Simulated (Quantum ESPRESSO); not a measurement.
# CsBr: optical spectrum from first principles, part 3 of 3

Wanted: where CsBr starts to absorb, how strongly, and its refractive index. The cell comes from an older database entry, whose edges can differ from later determinations, mostly by under a per cent.

Quantum ESPRESSO 7.5; DFT, PBE, plane waves with norm-conserving potentials (PseudoDojo), scalar-relativistic, independent-particle optical response without local fields and without the non-local commutator.

So far. Step 2 (Ground state): There is a gap, 4.53 eV on this mesh (points off the mesh can give less), so no carriers' term is needed.

The database entry behind the starting cell differs from later determinations by our own check (0.1 to 0.3 % short, probably kX units), so it need not match the best structure at ambient conditions.

## (5) Dielectric function

With the density converged, the vertical transitions are summed over the zone.

This step: DFT, PBE, plane waves with norm-conserving potentials (PseudoDojo), scalar-relativistic, independent-particle optical response without local fields and without the non-local commutator (Quantum ESPRESSO 7.5).

Contents of epsilon.in:

```
&inputpp
  prefix = 'x'
  outdir = './tmp'
  calculation = 'eps'
/
&energy_grid
  smeartype = 'gauss'
  intersmear = 0.3
  wmin = 0.0
  wmax = 22
  nw = 500
/
```

Run with:

```console
$ mpirun -n 4 epsilon.x -nk 4 -in epsilon.in
```

The program printed:

```text
[banner, memory and clock lines left out]

     Broadcasting variables...

     IMPORTANT: XC functional enforced from input :
     Exchange-correlation= PBE
                           (   1   4   3   4   0   0   0)
     Any further DFT definition will be discarded

     G-vector sticks info

     Fermi energy [eV] is:  3.12986
     The system is a dielectric...
     metallic system: redefining wmin =     0.000000

     Performing eps calculation...

     xx,yy,zz plasmon frequences [eV] are:    14.927868795   14.927868486   14.927868240
```

Run time: 1.9 s. Hardware: 4 MPI ranks of Arm Neoverse V1, shared host; peak memory 0.05 GiB.

Read-outs, printed or worked out from the files:

| Quantity | Value |
| --- | --- |
| electronic dielectric constant ε∞, mean over x, y and z (by symmetry where fewer were run) | 3.165 |
| main peak of Im epsilon, first axis | 6.649 eV |

The Im ε, any direction has structure finer than the step of the table below, so its rows give means over 0.5 eV, whole bins alone (the curve runs from 0 to 22 eV). Peaks (eV: height): 6.66: 4.96, 8.33: 4.32, 12.12: 3.70.

Values under the direct gap are tails of Lorentzian lines. The Im ε, any direction by photon energy; means over each step:

```csv
photon energy (eV),"Im ε, any direction"
0.5,0.00500
1.0,0.0103
1.5,0.0164
2.0,0.0237
2.5,0.0332
3.0,0.0467
3.5,0.0681
4.0,0.112
4.5,0.265
5.0,0.770
5.5,1.58
6.0,3.30
6.5,4.85
7.0,3.50
7.5,3.37
8.0,3.64
8.5,4.00
9.0,2.36
9.5,1.51
10.0,1.23
10.5,0.985
11.0,1.30
11.5,1.94
12.0,3.42
12.5,3.37
13.0,2.88
13.5,2.70
14.0,2.33
14.5,2.54
15.0,2.30
15.5,1.63
16.0,1.21
16.5,0.888
17.0,0.915
17.5,0.713
18.0,0.788
18.5,0.702
19.0,0.615
19.5,0.431
20.0,0.389
20.5,0.340
21.0,0.312
21.5,0.304
```

Table of Re ε, any direction by photon energy:

```csv
photon energy (eV),"Re ε, any direction"
0,3.17
1,3.20
2,3.31
3,3.53
4,4.00
5,4.98
6,5.87
7,2.26
8,2.43
9,-0.0514
10,1.02
11,1.98
12,2.27
13,0.405
14,0.258
15,-0.685
16,-0.730
17,-0.213
18,-0.0142
19,-0.111
20,0.0586
21,0.177
22,0.195
```

The reflectivity at normal incidence, any direction has structure finer than the step of the table below, so its rows give means over 1 eV, whole bins alone (the curve runs from 0 to 22 eV). Peaks (eV: height): 6.7: 23.8, 8.8: 26.7, 13.7: 23.4, 16.0: 35.1, 17.2: 28.1, 18.5: 25.0, 19.4: 28.8.

The reflectivity at normal incidence, any direction by photon energy; means over each step:

photon energy (eV), reflectivity at normal incidence, any direction (%) and a bar from the least value:
```
        1        8.0 #
        2        8.5 ##
        3        9.4 ###
        4       11.2 #####
        5       14.9 #########
        6       20.9 ################
        7       19.2 ##############
        8       19.9 ###############
        9       21.0 ################
       10        6.8 
       11        6.9 
       12       17.3 ############
       13       20.2 ################
       14       20.4 ################
       15       28.4 #########################
       16       32.7 ##############################
       17       25.6 ######################
       18       20.5 ################
       19       24.4 ####################
       20       20.4 ################
       21       14.5 #########
```

The loss function −Im 1/ε at q → 0, any direction has structure finer than the step of the table below, so its rows give means over 1 eV, whole bins alone (the curve runs from 0 to 22 eV). Peaks (eV: height): 9.5: 0.634, 20.4: 2.85, 21.6: 2.66.

Values under the direct gap are tails of Lorentzian lines. Loss function −Im 1/ε at q → 0, any direction against energy loss; means over each step:

```csv
energy loss (eV),"loss function −Im 1/ε at q → 0, any direction"
1,0.00101
2,0.00217
3,0.00376
4,0.00751
5,0.0297
6,0.0795
7,0.190
8,0.205
9,0.432
10,0.483
11,0.205
12,0.205
13,0.336
14,0.407
15,0.416
16,0.660
17,1.07
18,1.30
19,1.67
20,2.57
21,2.51
```

Refractive index n and extinction k against photon energy:

```csv
photon energy (eV),n,k
0,1.78,0
1,1.79,0.00288
2,1.82,0.00649
3,1.88,0.0123
4,2.00,0.0270
5,2.24,0.175
6,2.51,0.668
7,1.76,0.915
8,1.83,0.962
9,1.05,1.07
10,1.13,0.514
11,1.47,0.443
12,1.80,0.988
13,1.32,1.15
14,1.15,1.03
15,0.921,1.24
16,0.587,1.04
17,0.628,0.779
18,0.631,0.642
19,0.508,0.608
20,0.476,0.410
21,0.515,0.296
22,0.497,0.228
```

At chosen wavelengths:

```csv
wavelength (nm),n,k,R (%),1/α
1550,1.79,0.002,7.9,54 µm
1064,1.79,0.003,8.0,25 µm
800,1.80,0.005,8.2,14 µm
532,1.83,0.008,8.7,5.3 µm
405,1.88,0.013,9.4,2.5 µm
248,2.24,0.175,14.9,113 nm
193,2.26,1.094,23.5,14 nm
```

Below the direct gap, k and the depth come from the tails of the Lorentzian lines, not from transitions.

Rows near the edge hang on the gap, which this functional as a rule makes too small, and phonon-assisted absorption is left out.

## (6) Summary of results

| Item | Value |
| --- | --- |
| electronic dielectric constant ε∞, mean over x, y and z (by symmetry where fewer were run) (independent particles) | 3.17 |
| main peak of Im epsilon, first axis | 6.65 eV |

What this shows: At this level (PBE, independent particles) CsBr has ε∞ = 3.17 and n = 1.79 at 1550 nm, and Im ε peaks at 6.6 eV. Distinct maxima of Im ε, read by a parabola through the highest points, lie at 6.65 eV (5.0), 8.34 eV (4.3), 12.10 eV (3.7) and 12.48 eV (3.7). Excitons and phonon-assisted transitions are missing, and so are local fields; PBE gaps are as a rule too small, which pulls the onset down and ε∞ up. Spin-orbit coupling is left out although heavy atoms are present. epsilon.x leaves out the commutator of the non-local potential, so its intensities are off, as a rule too high. The sum runs over mesh points, so small or evenly spaced maxima can still be ripples of the mesh.

[Machine, clock, banner and «Message from routine» lines are left out of the logs.]

[Logs are printed without paths, hosts, clocks, repeated set-up lines and the standing remarks that a program may print on its own settings, such as how far it seeks lower states.]

[Hosts, paths, dates, database ids (printed as entryN), source tags and the programs' standing remarks are cut or masked in the printed files.]
